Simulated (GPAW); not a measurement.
# Zn K-edge XANES of ZnS (F-43m)

How does the Zn K edge of ZnS (F-43m) move when the bonds are compressed or stretched?

Calculated with GPAW 26.7.0; X-ray absorption from dipole matrix elements to empty bands, plane-wave PAW LDA.

Report form: the programs' logs are mostly left out.

The database entry behind the starting cell differs from later determinations by our own check (about 0.1 % short), so it need not match the best structure at ambient conditions.

## Step 1: Starting point

It takes space group F-43m (No. 216, cubic). Conventional cell: a = 5.404 Å, b = 5.404 Å, c = 5.404 Å, α = 90.00°, β = 90.00°, γ = 90.00°. Zn has 4 S at 2.34 Å nearest. Nearest to S lie 4 Zn at 2.34 Å. Farther neighbours and most contacts between anions are not listed.

As a file:

```cif
data_structure
_symmetry_space_group_name_H-M 'P 1'
_symmetry_Int_Tables_number 1
_cell_length_a 3.8212
_cell_length_b 3.8212
_cell_length_c 3.8212
_cell_angle_alpha 60.000
_cell_angle_beta 60.000
_cell_angle_gamma 60.000
_cell_volume 39.45
loop_
_atom_site_label
_atom_site_type_symbol
_atom_site_fract_x
_atom_site_fract_y
_atom_site_fract_z
_atom_site_occupancy
Zn1 Zn 0.75000 0.75000 0.75000 1
S2 S 0.00000 0.00000 0.00000 1
```

## Step 2: Ground state of the crystal

The ground state comes first: it tells whether the system has a gap, which decides how the excited electron is treated.

The input, scf.py:

```python
import numpy as np
from ase import Atoms
from ase.parallel import parprint, paropen
from gpaw import GPAW, PW, FermiDirac, Mixer, MixerDif, setup_paths
from gpaw.test import gen
setup_paths.insert(0, '.')
gen('Zn', name='nch1s', xcname='LDA', corehole=(1, 0, 0), write_xml=True)
from gpaw.mpi import world
world.barrier()

atoms = Atoms('ZnS',
    cell=[[0, 2.702, 2.702],
     [2.702, 0, 2.702],
     [2.702, 2.702, 0]],
    scaled_positions=[[0.75, 0.75, 0.75],
     [0, 0, 0]],
    pbc=True)
atoms.calc = calc = GPAW(legacy_gpaw=True, mode=PW(430, force_complex_dtype=True), xc='LDA', setups={0: 'nch1s'},
    kpts={'size': (8, 8, 8), 'gamma': True}, occupations=FermiDirac(0.05),
    charge=0, mixer=Mixer(0.1, 5, 50), maxiter=150,
    convergence={'density': 0.0001, 'eigenstates': 1e-6}, txt='scf.txt')
energy = atoms.get_potential_energy() + calc.get_reference_energy()
ef = calc.get_fermi_level()
out = dict(energy=energy, fermi=ef, forces=atoms.get_forces().tolist())
parprint(f'all-electron energy {energy:.4f} eV, Fermi level {ef:.4f} eV')
ev = np.array([[calc.get_eigenvalues(k, s) for k in range(len(calc.get_ibz_k_points()))] for s in range(calc.get_number_of_spins())])
out['homo'], out['lumo'], out['counts'] = ev[ev < ef].max(), ev[ev > ef].min(), sorted(set((ev < ef).sum((0, 2)).tolist()))
out['filled'] = (ev[:, 0] < ef).sum(1).tolist()
import json
with paropen('out.json', 'w') as f:
    json.dump(out, f)
```

The run is started by

```
$ OMP_NUM_THREADS=1 mpirun -n 4 gpaw python scf.py
```

The job ended after 5.5 s (4 MPI ranks of Intel Xeon Platinum 8488C (Sapphire Rapids), shared host; peak memory 0.17 GiB).

The mesh shows a gap of 1.86 eV, so the hole is first treated in a charged cell, without the excited electron.

## Step 3: Supercell without a hole, the energy reference

The photon energy needs a difference of total energies, so the cell and mesh of the coming hole run are first run without a hole.

scf.py: that of step 2 with these lines changed.

```diff
@@ -10,11 +10,17 @@
 
-atoms = Atoms('ZnS',
-    cell=[[0, 2.702, 2.702],
-     [2.702, 0, 2.702],
-     [2.702, 2.702, 0]],
-    scaled_positions=[[0.75, 0.75, 0.75],
-     [0, 0, 0]],
+atoms = Atoms('Zn4S4',
+    cell=[[0, -5.404, 0],
+     [-5.404, 0, 0],
+     [0, 0, -5.404]],
+    scaled_positions=[[0.25, 0.25, 0.25],
+     [0.75, 0.25, 0.75],
+     [0.25, 0.75, 0.75],
+     [0.75, 0.75, 0.25],
+     [0, 0, 0],
+     [0.5, 0, 0.5],
+     [0, 0.5, 0.5],
+     [0.5, 0.5, 0]],
     pbc=True)
 atoms.calc = calc = GPAW(legacy_gpaw=True, mode=PW(430, force_complex_dtype=True), xc='LDA', setups={0: 'nch1s'},
-    kpts={'size': (8, 8, 8), 'gamma': True}, occupations=FermiDirac(0.05),
+    kpts={'size': (3, 3, 3), 'gamma': True}, occupations=FermiDirac(0.02),
     charge=0, mixer=Mixer(0.1, 5, 50), maxiter=150,
```

The job ended after 9.3 s (4 MPI ranks; peak memory 0.2 GiB; 36 s of CPU time).

Reference energy: -238482.908 eV with the cores included.

## Step 4: Spectrum with FCH, Zn atom 1

The holes are 5.4 Å apart. In GPAW the data set carries the hole's charge, so charge=0 means a charged cell and charge=-1 a neutral one. The excited electron is left out and a uniform background balances the charge. After the field has converged, empty bands are computed with the density fixed and the dipole matrix elements are summed.

The absorber has 4 S at 2.34 Å (tetrahedral, site symmetry -43m).

The input, xas.py:

```python
import numpy as np
from ase import Atoms
from ase.parallel import parprint, paropen
from gpaw import GPAW, PW, FermiDirac, Mixer, MixerDif, setup_paths
from gpaw.test import gen
setup_paths.insert(0, '.')
gen('Zn', name='fch1s', xcname='LDA', corehole=(1, 0, 1), write_xml=True)
from gpaw.mpi import world
world.barrier()

atoms = Atoms('Zn4S4',
    cell=[[0, -5.404, 0],
     [-5.404, 0, 0],
     [0, 0, -5.404]],
    scaled_positions=[[0.25, 0.25, 0.25],
     [0.75, 0.25, 0.75],
     [0.25, 0.75, 0.75],
     [0.75, 0.75, 0.25],
     [0, 0, 0],
     [0.5, 0, 0.5],
     [0, 0.5, 0.5],
     [0.5, 0.5, 0]],
    pbc=True)
atoms.calc = calc = GPAW(legacy_gpaw=True, mode=PW(430, force_complex_dtype=True), xc='LDA', setups={0: 'fch1s'},
    kpts={'size': (3, 3, 3), 'gamma': True}, occupations=FermiDirac(0.02),
    charge=0, mixer=Mixer(0.1, 5, 50), maxiter=150,
    convergence={'density': 0.0001, 'eigenstates': 1e-6}, txt='scf.txt')
energy = atoms.get_potential_energy() + calc.get_reference_energy()
ef = calc.get_fermi_level()
out = dict(energy=energy, fermi=ef, forces=atoms.get_forces().tolist())
parprint(f'all-electron energy {energy:.4f} eV, Fermi level {ef:.4f} eV')
ev = np.array([[calc.get_eigenvalues(k, s) for k in range(len(calc.get_ibz_k_points()))] for s in range(calc.get_number_of_spins())])
out['homo'], out['lumo'], out['counts'] = ev[ev < ef].max(), ev[ev > ef].min(), sorted(set((ev < ef).sum((0, 2)).tolist()))
out['filled'] = (ev[:, 0] < ef).sum(1).tolist()

from ase.units import Ha
from gpaw.xas import dipole_matrix_elements
nb = int(calc.get_number_of_electrons() / 2) + 97
top, nb = nb, nb + 8 + nb // 12
nscf = calc.fixed_density(kpts={'size': (5, 5, 5), 'gamma': True}, nbands=nb,
    convergence={'bands': top, 'eigenstates': 5e-3}, maxiter=60, txt='nscf.txt')
cell = atoms.cell.array
ops = [cell.T @ U.T @ np.linalg.inv(cell.T) for U in nscf.wfs.kd.symmetry.op_scc]
filled = [36]  # bands filled in the ground state, by spin
E = np.arange(-6, 34, 0.1)
fwhm = np.interp(E, [4, 25], [1.67, 3.5])
Y, X, zero, highest = 0, 0, 1e9, 1e9
for spin in range(nscf.get_number_of_spins()):
    wfs = nscf.wfs
    mine = wfs.bd.get_slice()  # this rank's bands
    A = dipole_matrix_elements(wfs.setups[0])
    eps = np.zeros((wfs.kd.nibzkpts, nb))
    d = np.zeros((3, A.shape[1], wfs.kd.nibzkpts, nb), complex)
    for kpt in wfs.kpt_u:
        if kpt.s == spin and 0 in kpt.P_ani:
            eps[kpt.k, mine] = kpt.eps_n * Ha
            d[:, :, kpt.k, mine] = (kpt.weight * wfs.nspins / 2) ** 0.5 * np.inner(A, kpt.P_ani[0])
    world.sum(eps)
    world.sum(d)
    T = np.einsum('amkn,bmkn->abkn', d, d.conj()).real
    T = sum(np.einsum('ai,ijkn,bj->abkn', R, T, R) for R in ops) / len(ops)
    empty = np.ones_like(eps, bool) & (np.arange(nb) >= filled[spin])
    zero, highest = min(zero, eps[empty].min()), min(highest, eps[:, top - 1].min())
    lines = [(eps, T, empty)] if spin == 0 else lines + [(eps, T, empty)]
for eps, T, empty in lines:
    f = np.einsum('aakn->akn', T).reshape(3, -1)
    x = eps.ravel() - zero
    w = np.interp(x, E, fwhm) / 2.35482
    g = np.exp(-0.5 * ((E[:, None] - x) / w) ** 2) / (w * (2 * np.pi) ** 0.5)
    Y = Y + (f * empty.ravel()) @ g.T
    X = X + (f * ~empty.ravel()) @ g.T
out.update(E=E.round(2).tolist(), xas=Y.tolist(), xes=X.tolist(), zero=zero, valid=highest - zero, nk=len(eps), nb=nb)
for i in range(0, len(E), 10):
    parprint(f'{E[i]:7.2f}', *(f'{v:10.3e}' for v in Y[:, i]))
import json
with paropen('out.json', 'w') as f:
    json.dump(out, f)
```

The run is started by

```
$ OMP_NUM_THREADS=1 mpirun -n 4 gpaw python xas.py
```

The job ended after 34 s (4 MPI ranks; peak memory 0.29 GiB; 2.2 min of CPU time).

The Zn K spectrum, Zn atom 1, full core hole (charged cell) (energy from the lowest empty level; intensity scaled to a mean of 1 over the first 20 eV):

| E (eV) | intensity |
| --- | --- |
| -2.0 | 0.00 |
| -1.5 | 0.00 |
| -1.0 | 0.00 |
| -0.5 | 0.00 |
| 0.0 | 0.02 |
| 0.5 | 0.07 |
| 1.0 | 0.18 |
| 1.5 | 0.38 |
| 2.0 | 0.65 |
| 2.5 | 0.91 |
| 3.0 | 1.13 |
| 3.5 | 1.37 |
| 4.0 | 1.68 |
| 4.5 | 1.97 |
| 5.0 | 2.04 |
| 5.5 | 1.82 |
| 6.0 | 1.40 |
| 6.5 | 1.02 |
| 7.0 | 0.83 |
| 7.5 | 0.81 |
| 8.0 | 0.89 |
| 8.5 | 0.98 |
| 9.0 | 0.99 |
| 9.5 | 0.93 |
| 10.0 | 0.86 |
| 10.5 | 0.84 |
| 11.0 | 0.89 |
| 11.5 | 0.95 |
| 12.0 | 1.01 |
| 12.5 | 1.03 |
| 13.0 | 1.03 |
| 13.5 | 1.02 |
| 14.0 | 1.01 |
| 14.5 | 0.99 |
| 15.0 | 0.97 |
| 15.5 | 0.97 |
| 16.0 | 0.99 |
| 16.5 | 1.01 |
| 17.0 | 1.02 |
| 17.5 | 1.01 |
| 18.0 | 0.97 |
| 18.5 | 0.93 |
| 19.0 | 0.89 |
| 19.5 | 0.86 |
| 20.0 | 0.84 |
| 20.5 | 0.81 |
| 21.0 | 0.79 |
| 21.5 | 0.76 |
| 22.0 | 0.75 |
| 22.5 | 0.76 |
| 23.0 | 0.77 |
| 23.5 | 0.79 |
| 24.0 | 0.81 |
| 24.5 | 0.83 |
| 25.0 | 0.84 |
| 25.5 | 0.86 |
| 26.0 | 0.87 |
| 26.5 | 0.90 |
| 27.0 | 0.92 |
| 27.5 | 0.95 |
| 28.0 | 0.98 |
| 28.5 | 1.00 |
| 29.0 | 1.01 |
| 29.5 | 1.00 |
| 30.0 | 0.96 |
| 30.5 | 0.89 |
| 31.0 | 0.82 |
| 31.5 | 0.75 |
| 32.0 | 0.69 |

Main maxima below 30 eV (height): 4.8 eV (2.05), 8.8 eV (1.00), 12.8 eV (1.03), 17.0 eV (1.02) and 29.0 eV (1.01). A K edge sees empty p states on the absorber.

The hole costs E(hole) − E(ground) = 9667.23 eV, and the lowest empty level of the hole cell on the spectrum's mesh lies at 5.05 eV, which puts the zero at 9672.28 eV. One term is added: -30.82 eV, since the hole is spin-paired here and a spin-polarised one costs that much less in the free atom (computed apart). The photon energy is then 9641.46 eV. The tabulated edge of the element is 9659 eV. The functional and the charged cell's background leave an error in such absolute values: in the free atom LDA prices this hole 19.1 eV below PBE (computed apart), and PBE is itself good to a few eV.

## Step 5: Supercell without a hole, the energy reference

The cell changes for the next run, so it gets a reference energy of its own.

The cell differs from the one that the last finished run ended in (a 5.404 → 5.294 Å, b 5.404 → 5.294 Å, c 5.404 → 5.294 Å).

scf.py: that of step 3 with these lines changed.

```diff
@@ -11,5 +11,5 @@
 atoms = Atoms('Zn4S4',
-    cell=[[0, -5.404, 0],
-     [-5.404, 0, 0],
-     [0, 0, -5.404]],
+    cell=[[0, -5.29368333, 0],
+     [-5.29368333, 0, 0],
+     [0, 0, -5.29368333]],
     scaled_positions=[[0.25, 0.25, 0.25],
```

The run is started by

```
$ OMP_NUM_THREADS=1 mpirun -n 4 gpaw python scf.py
```

It took 9.2 s on 4 MPI ranks; peak memory 0.2 GiB.

Reference energy: -238483.063 eV with the cores included.

## Step 6: Spectrum with FCH, Zn atom 1

Shorter bonds are expected to push antibonding states and scattering resonances up, and longer ones down; the cell is scaled to test that.

Changed against the first core-hole run: volume scale from 1 to 0.94.

xas.py: that of step 4 with these lines changed.

```diff
@@ -11,5 +11,5 @@
 atoms = Atoms('Zn4S4',
-    cell=[[0, -5.404, 0],
-     [-5.404, 0, 0],
-     [0, 0, -5.404]],
+    cell=[[0, -5.29368333, 0],
+     [-5.29368333, 0, 0],
+     [0, 0, -5.29368333]],
     scaled_positions=[[0.25, 0.25, 0.25],
@@ -37,3 +37,3 @@
 from gpaw.xas import dipole_matrix_elements
-nb = int(calc.get_number_of_electrons() / 2) + 97
+nb = int(calc.get_number_of_electrons() / 2) + 91
 top, nb = nb, nb + 8 + nb // 12
```

The run is started by

```
$ OMP_NUM_THREADS=1 mpirun -n 4 gpaw python xas.py
```

Run time: 30 s. Hardware: 4 MPI ranks; peak memory 0.28 GiB.

| E (eV) | first run | this run |
| --- | --- | --- |
| -2.0 | 0.00 | 0.00 |
| -1.0 | 0.00 | 0.00 |
| 0.0 | 0.02 | 0.04 |
| 1.0 | 0.18 | 0.29 |
| 2.0 | 0.65 | 0.78 |
| 3.0 | 1.13 | 1.17 |
| 4.0 | 1.68 | 1.74 |
| 5.0 | 2.04 | 1.87 |
| 6.0 | 1.40 | 1.16 |
| 7.0 | 0.83 | 0.75 |
| 8.0 | 0.89 | 0.86 |
| 9.0 | 0.99 | 0.99 |
| 10.0 | 0.86 | 0.88 |
| 11.0 | 0.89 | 0.89 |
| 12.0 | 1.01 | 0.98 |
| 13.0 | 1.03 | 1.02 |
| 14.0 | 1.01 | 1.02 |
| 15.0 | 0.97 | 0.99 |
| 16.0 | 0.99 | 0.99 |
| 17.0 | 1.02 | 1.05 |
| 18.0 | 0.97 | 1.03 |
| 19.0 | 0.89 | 0.94 |
| 20.0 | 0.84 | 0.88 |
| 21.0 | 0.79 | 0.82 |
| 22.0 | 0.75 | 0.77 |
| 23.0 | 0.77 | 0.76 |
| 24.0 | 0.81 | 0.79 |
| 25.0 | 0.84 | 0.82 |
| 26.0 | 0.87 | 0.84 |
| 27.0 | 0.92 | 0.88 |
| 28.0 | 0.98 | 0.94 |
| 29.0 | 1.01 | 1.01 |
| 30.0 | 0.96 | 1.04 |

The scaled spectrum changes by 7 % r.m.s. The highest intensity below 24 eV goes from 4.8 eV (2.05) to 4.6 eV (1.94).

The photon energy of the zero moves by +0.38 eV.

## Step 7: Supercell without a hole, the energy reference

The cell differs from the one that the last finished run ended in (a 5.294 → 5.349 Å, b 5.294 → 5.349 Å, c 5.294 → 5.349 Å).

scf.py: that of step 5 with these lines changed.

```diff
@@ -11,5 +11,5 @@
 atoms = Atoms('Zn4S4',
-    cell=[[0, -5.29368333, 0],
-     [-5.29368333, 0, 0],
-     [0, 0, -5.29368333]],
+    cell=[[0, -5.34941041, 0],
+     [-5.34941041, 0, 0],
+     [0, 0, -5.34941041]],
     scaled_positions=[[0.25, 0.25, 0.25],
```

The run is started by

```
$ OMP_NUM_THREADS=1 mpirun -n 4 gpaw python scf.py
```

Run time: 9.5 s. Hardware: 4 MPI ranks; peak memory 0.2 GiB; 37 s of CPU time.

Reference energy: -238483.019 eV with the cores included.

## Step 8: Spectrum with FCH, Zn atom 1

Changed against the first core-hole run: volume scale from 1 to 0.97.

xas.py: that of step 6 with these lines changed.

```diff
@@ -11,5 +11,5 @@
 atoms = Atoms('Zn4S4',
-    cell=[[0, -5.29368333, 0],
-     [-5.29368333, 0, 0],
-     [0, 0, -5.29368333]],
+    cell=[[0, -5.34941041, 0],
+     [-5.34941041, 0, 0],
+     [0, 0, -5.34941041]],
     scaled_positions=[[0.25, 0.25, 0.25],
@@ -37,3 +37,3 @@
 from gpaw.xas import dipole_matrix_elements
-nb = int(calc.get_number_of_electrons() / 2) + 91
+nb = int(calc.get_number_of_electrons() / 2) + 94
 top, nb = nb, nb + 8 + nb // 12
```

The run is started by

```
$ OMP_NUM_THREADS=1 mpirun -n 4 gpaw python xas.py
```

Elapsed: 31 s, on 4 MPI ranks; peak memory 0.28 GiB.

| E (eV) | first run | this run |
| --- | --- | --- |
| -2.0 | 0.00 | 0.00 |
| -1.0 | 0.00 | 0.00 |
| 0.0 | 0.02 | 0.03 |
| 1.0 | 0.18 | 0.23 |
| 2.0 | 0.65 | 0.72 |
| 3.0 | 1.13 | 1.15 |
| 4.0 | 1.68 | 1.71 |
| 5.0 | 2.04 | 1.96 |
| 6.0 | 1.40 | 1.28 |
| 7.0 | 0.83 | 0.79 |
| 8.0 | 0.89 | 0.88 |
| 9.0 | 0.99 | 0.99 |
| 10.0 | 0.86 | 0.87 |
| 11.0 | 0.89 | 0.89 |
| 12.0 | 1.01 | 0.99 |
| 13.0 | 1.03 | 1.03 |
| 14.0 | 1.01 | 1.02 |
| 15.0 | 0.97 | 0.98 |
| 16.0 | 0.99 | 0.99 |
| 17.0 | 1.02 | 1.04 |
| 18.0 | 0.97 | 1.00 |
| 19.0 | 0.89 | 0.91 |
| 20.0 | 0.84 | 0.86 |
| 21.0 | 0.79 | 0.80 |
| 22.0 | 0.75 | 0.76 |
| 23.0 | 0.77 | 0.76 |
| 24.0 | 0.81 | 0.80 |
| 25.0 | 0.84 | 0.83 |
| 26.0 | 0.87 | 0.86 |
| 27.0 | 0.92 | 0.90 |
| 28.0 | 0.98 | 0.96 |
| 29.0 | 1.01 | 1.02 |
| 30.0 | 0.96 | 1.00 |
| 31.0 | 0.82 | 0.89 |

The scaled spectrum changes by 3 % r.m.s. The highest intensity below 24 eV stays at 4.8 eV.

The photon energy of the zero moves by +0.18 eV.

## Step 9: Supercell without a hole, the energy reference

The cell differs from the one that the last finished run ended in (a 5.349 → 5.458 Å, b 5.349 → 5.458 Å, c 5.349 → 5.458 Å).

scf.py: that of step 7 with these lines changed.

```diff
@@ -11,5 +11,5 @@
 atoms = Atoms('Zn4S4',
-    cell=[[0, -5.34941041, 0],
-     [-5.34941041, 0, 0],
-     [0, 0, -5.34941041]],
+    cell=[[0, -5.45750843, 0],
+     [-5.45750843, 0, 0],
+     [0, 0, -5.45750843]],
     scaled_positions=[[0.25, 0.25, 0.25],
```

The run is started by

```
$ OMP_NUM_THREADS=1 mpirun -n 4 gpaw python scf.py
```

Wall time 8.5 s (4 MPI ranks); peak memory 0.2 GiB.

Reference energy: -238482.736 eV with the cores included.

## Step 10: Spectrum with FCH, Zn atom 1

Changed against the first core-hole run: volume scale from 1 to 1.03.

xas.py: that of step 8 with these lines changed.

```diff
@@ -11,5 +11,5 @@
 atoms = Atoms('Zn4S4',
-    cell=[[0, -5.34941041, 0],
-     [-5.34941041, 0, 0],
-     [0, 0, -5.34941041]],
+    cell=[[0, -5.45750843, 0],
+     [-5.45750843, 0, 0],
+     [0, 0, -5.45750843]],
     scaled_positions=[[0.25, 0.25, 0.25],
@@ -37,3 +37,3 @@
 from gpaw.xas import dipole_matrix_elements
-nb = int(calc.get_number_of_electrons() / 2) + 94
+nb = int(calc.get_number_of_electrons() / 2) + 100
 top, nb = nb, nb + 8 + nb // 12
```

The run is started by

```
$ OMP_NUM_THREADS=1 mpirun -n 4 gpaw python xas.py
```

It took 35 s on 4 MPI ranks; peak memory 0.29 GiB; 2.3 min of CPU time.

| E (eV) | first run | this run |
| --- | --- | --- |
| -2.0 | 0.00 | 0.00 |
| -1.0 | 0.00 | 0.00 |
| 0.0 | 0.02 | 0.02 |
| 1.0 | 0.18 | 0.14 |
| 2.0 | 0.65 | 0.58 |
| 3.0 | 1.13 | 1.11 |
| 4.0 | 1.68 | 1.66 |
| 5.0 | 2.04 | 2.11 |
| 6.0 | 1.40 | 1.52 |
| 7.0 | 0.83 | 0.87 |
| 8.0 | 0.89 | 0.91 |
| 9.0 | 0.99 | 0.99 |
| 10.0 | 0.86 | 0.85 |
| 11.0 | 0.89 | 0.88 |
| 12.0 | 1.01 | 1.02 |
| 13.0 | 1.03 | 1.04 |
| 14.0 | 1.01 | 1.00 |
| 15.0 | 0.97 | 0.96 |
| 16.0 | 0.99 | 0.98 |
| 17.0 | 1.02 | 1.01 |
| 18.0 | 0.97 | 0.95 |
| 19.0 | 0.89 | 0.88 |
| 20.0 | 0.84 | 0.82 |
| 21.0 | 0.79 | 0.77 |
| 22.0 | 0.75 | 0.75 |
| 23.0 | 0.77 | 0.78 |
| 24.0 | 0.81 | 0.82 |
| 25.0 | 0.84 | 0.85 |
| 26.0 | 0.87 | 0.89 |
| 27.0 | 0.92 | 0.94 |
| 28.0 | 0.98 | 0.99 |
| 29.0 | 1.01 | 0.99 |
| 30.0 | 0.96 | 0.90 |
| 31.0 | 0.82 | 0.76 |

The scaled spectrum changes by 3 % r.m.s. The highest intensity below 24 eV goes from 4.8 eV (2.05) to 5.0 eV (2.11).

The photon energy of the zero moves by -0.17 eV.

## Step 11: Reference energy of the supercell

The cell differs from the one that the last finished run ended in (a 5.458 → 5.510 Å, b 5.458 → 5.510 Å, c 5.458 → 5.510 Å).

scf.py: that of step 9 with these lines changed.

```diff
@@ -11,5 +11,5 @@
 atoms = Atoms('Zn4S4',
-    cell=[[0, -5.45750843, 0],
-     [-5.45750843, 0, 0],
-     [0, 0, -5.45750843]],
+    cell=[[0, -5.50998769, 0],
+     [-5.50998769, 0, 0],
+     [0, 0, -5.50998769]],
     scaled_positions=[[0.25, 0.25, 0.25],
```

The run is started by

```
$ OMP_NUM_THREADS=1 mpirun -n 4 gpaw python scf.py
```

The job ended after 8.7 s (4 MPI ranks; peak memory 0.2 GiB; 34 s of CPU time).

Reference energy: -238482.518 eV with the cores included.

(Part 1 of 2 ends here.)

[Logs are printed without paths, hosts, clocks, repeated set-up lines and the standing remarks that a program may print on its own settings, such as how far it seeks lower states.]

[Hosts, paths, dates, database ids (printed as entryN), source tags and the programs' standing remarks are cut or masked in the printed files.]

[Lists of maxima count a maximum above −3 eV only where it reaches 4 % of the highest in the window and stands out from its surroundings by 2 % of it (1.5 % where it reaches 55 %); shoulders and weaker maxima are passed over, and of the rest the first, up to two pre-edge ones and the few strongest are named.]
